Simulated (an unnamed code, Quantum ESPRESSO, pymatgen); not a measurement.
# Mo3Os: a ladder of relaxations against experiment, part 2 of 2

The experiment: a structure determination of Mo3Os (Journal of Low Temperature Physics 57 529 1984; from the Crystallography Open Database) gives coordinates of symmetry Pm-3n and, in the standard setting, a = 4.9680 Å; the temperature isn't stated. Of 1 other database entry left by a screen for date, conditions and known doubts (one for each paper, copies merged, outliers from papers on other subjects dropped), 1 agrees within 0.3 % on the edges; its volume differs by +0.1 %. The calculations give a static lattice, without the thermal and zero-point expansion that the measured cell holds, so a cell somewhat smaller than measured can be the better one. How near does each level of theory come, and at what cost?

Plane-wave DFT relaxations.

So far, conv a (Å): step 2 (PBEsol, the base run) 4.94; step 3 (LDA) 4.92; step 4 (r2SCAN) 4.97; step 5 (PBEsol (QE, GBRV)) 4.94.

## Step 6: r2SCAN+rVV10

Level of this step: DFT, r2SCAN+rVV10, plane waves, PAW files of the set soft_1, scalar-relativistic, no spin, cell and ions relaxed at zero pressure, no thermal or zero-point expansion; PAW set soft_1 (unnamed code).

A dispersion term is added to r2SCAN, to see how much it pulls the cell in. rVV10 is a nonlocal functional of the density, not a sum over atom pairs. The cutoff is 500 eV.

File input.yaml:

```yaml
crystal:
  lattice:
    - [4.968, 0.0, 0.0]
    - [0.0, 4.968, 0.0]
    - [0.0, 0.0, 4.968]
  atoms:
    - { symbol: Mo, position: [0.25, 0.0, 0.5] }
    - { symbol: Mo, position: [0.5, 0.75, 0.0] }
    - { symbol: Mo, position: [0.75, 0.0, 0.5] }
    - { symbol: Mo, position: [0.5, 0.25, 0.0] }
    - { symbol: Mo, position: [0.0, 0.5, 0.75] }
    - { symbol: Mo, position: [0.0, 0.5, 0.25] }
    - { symbol: Os, position: [0.0, 0.0, 0.0] }
    - { symbol: Os, position: [0.5, 0.5, 0.5] }
kpoints:
  mp_grid: { grid: [7, 7, 7] }
scf:
  occupations: { method: fermi_dirac, width: 0.05 }
hamiltonian:
  xc: r2scan
  pseudopotentials: { kind: paw, paw: { folder: soft_1 } }
  dispersion: rvv10
relax:
  f_tol: 0.01
  max_steps: 60
  cell: { stress_tol: 0.02 }
output:
  forces: true
  stress: true
```

Launch:

```console
dft run input.yaml --threads 4 --pin off --max-ram 16384MiB --backend cpu --events-out ev --progress --plain --runs-dir out
```

Numbers of over 12 decimals in the logs are rounded to 6 here.

Output:

```text
[...]
Crystal: 8 atoms, lattice volume = 122.615 Å³
Basis set: ecut = 500 eV, 3119 PW (Γ), exchange–correlation on 180×180×180 points (64 copies of the dense FFT grid, shifted against one another)
Bands: 70, of which v1, the nominal top of the filled ones, is band 58 counted from 1 (57 counted from 0)
Symmetry: 48 space group operations
[...]
k-points: 20 of 343
[...]
cell:  # Å, volume = 121.8456 Å³
    - [4.957583, 0, 0]
    - [0, 4.957583, 0]
    - [0, 0, 4.957583]
  atoms:
    - { symbol: Mo, position: [0.25, 0, 0.5] }
    - { symbol: Mo, position: [0.5, 0.750000, 0] }
    - { symbol: Mo, position: [0.750000, 0, 0.5] }
    - { symbol: Mo, position: [0.5, 0.25, 0] }
    - { symbol: Mo, position: [0, 0.5, 0.750000] }
    - { symbol: Mo, position: [0, 0.5, 0.25] }
    - { symbol: Os, position: [0, 0, 0] }
    - { symbol: Os, position: [0.5, 0.5, 0.5] }
[key lines of the parts left out:]
SCF converged after 5 iterations
Free energy (F): -52589.050435 eV
Fermi energy:    22.053563 eV
P = ⅓ Tr σ = -0.0001 GPa (-0.001 kbar)
```

Wall time 39 s (4 threads of Arm Neoverse V1, shared host); peak memory 1 GiB; 2.5 min of CPU time.

Conventional cell: a = 4.9576 Å (-0.21 %); volume 15.231 Å³ an atom.

r2SCAN+rVV10: volume error -0.6 %, against +0.1 % for r2SCAN; the edges move by 0.23 % at most.

## Step 7: PBEsol-D3(BJ)

A dispersion term is added to PBEsol, to see how much it pulls the cell in.

input.yaml: that of step 6 with these lines changed.

```diff
@@ -19,5 +19,5 @@
 hamiltonian:
-  xc: r2scan
-  pseudopotentials: { kind: paw, paw: { folder: soft_1 } }
-  dispersion: rvv10
+  xc: pbesol
+  pseudopotentials: { kind: paw, paw: { folder: soft_1 }, xc_functional: pbe }
+  dispersion: d3bj
 relax:
```

Output:

```text
[...]
Crystal: 8 atoms, lattice volume = 122.615 Å³
Basis set: ecut = 420 eV, 2373 PW (Γ), exchange–correlation on 72×72×72 points (8 copies of the dense FFT grid, shifted against one another)
Bands: 70, of which v1, the nominal top of the filled ones, is band 58 counted from 1 (57 counted from 0)
Symmetry: 48 space group operations
[...]
k-points: 20 of 343
[...]
cell:  # Å, volume = 117.8663 Å³
    - [4.903015, 0, 0]
    - [0, 4.903015, 0.0]
    - [0, 0.0, 4.903015]
  atoms:
    - { symbol: Mo, position: [0.25, 0, 0.5] }
    - { symbol: Mo, position: [0.5, 0.75, 0] }
    - { symbol: Mo, position: [0.75, 0, 0.5] }
    - { symbol: Mo, position: [0.5, 0.25, 0] }
    - { symbol: Mo, position: [0, 0.5, 0.75] }
    - { symbol: Mo, position: [0, 0.5, 0.25] }
    - { symbol: Os, position: [0, 0, 0] }
    - { symbol: Os, position: [0.5, 0.5, 0.5] }
[key lines of the parts left out:]
SCF converged after 9 iterations
Free energy (F): -51895.335673 eV
Fermi energy:    22.832002 eV
P = ⅓ Tr σ = 0.0044 GPa (0.044 kbar)
```

Run time: 18 s. Hardware: 4 threads; peak memory 0.61 GiB.

Conventional cell: a = 4.9030 Å (-1.31 %); volume 14.733 Å³ an atom.

PBEsol-D3(BJ): volume error -3.9 %, against -1.5 % for PBEsol; the edges move by 0.80 % at most.

## Step 8: Side by side

| run | Δa (%) | ΔV (%) | wall time |
| --- | --- | --- | --- |
| PBEsol | -0.52 | -1.5 | 18 s |
| LDA | -1.05 | -3.1 | 18 s |
| r2SCAN | +0.02 | +0.1 | 24 s |
| PBEsol (QE, GBRV) | -0.58 | -1.7 | – |
| r2SCAN+rVV10 | -0.21 | -0.6 | 39 s |
| PBEsol-D3(BJ) | -1.31 | -3.9 | 18 s |

The unnamed code times are on 4 threads of Arm Neoverse V1, shared host.

## Step 9: Summary of results

```json
{"measured volume": "15.327 Å³ an atom", "range over the levels shown, base settings": "-3.9 to +0.1 %", "a, r2SCAN": "4.9690 Å (measured 4.9680 Å)"}
```

What this shows: Among the levels shown here at base settings, second runs of a level in another program or with other potentials apart, nearest the measured volume is r2SCAN (+0.1 %) and furthest PBEsol-D3(BJ) (-3.9 %). Thermal and zero-point motion add to the measured volume, from a few tenths of a percent in stiff or open networks to a few percent in soft salts, soft metals and crystals of the lightest elements, and a static lattice lacks it, so the fair target lies somewhat below the measured value, by an amount that wasn't calculated. The order among levels that lie close together is therefore not settled, and convergence was looked at for the base level at most. PBEsol adds 1.6 points of volume to LDA, and both lie below the measurement. Dispersion changes the volume by -0.7 points in r2SCAN+rVV10 and -2.3 points in PBEsol-D3(BJ). Pairwise terms ignore metallic screening; in a metal they tend to overbind, and a gain from them may be a cancelling of errors. PBEsol (QE, GBRV) lands -0.2 points from the PBEsol run in the unnamed code; its own cutoff and mesh weren't tested. No run shown here has spin-orbit coupling, which can matter for elements this heavy. Among the unnamed-code levels shown, wall times run from 18 s (PBEsol) to 39 s (r2SCAN+rVV10); they depend on the number of relaxation steps and on a shared host as well as on the functional. The series held 17 more runs that this account leaves out, of which 6 used unsound settings on purpose. A further level at base settings is among them, so «nearest», «furthest» and the ranges hold for the levels shown alone.

[Logs are printed without paths, hosts, clocks, repeated set-up lines and the standing remarks that a program may print on its own settings, such as how far it seeks lower states.]

[Hosts, paths, dates, database ids (printed as entryN), source tags and the programs' standing remarks are cut or masked in the printed files.]

[Quantum ESPRESSO's closing line is left out.]

[This study's Quantum ESPRESSO runs used version 7.5.]
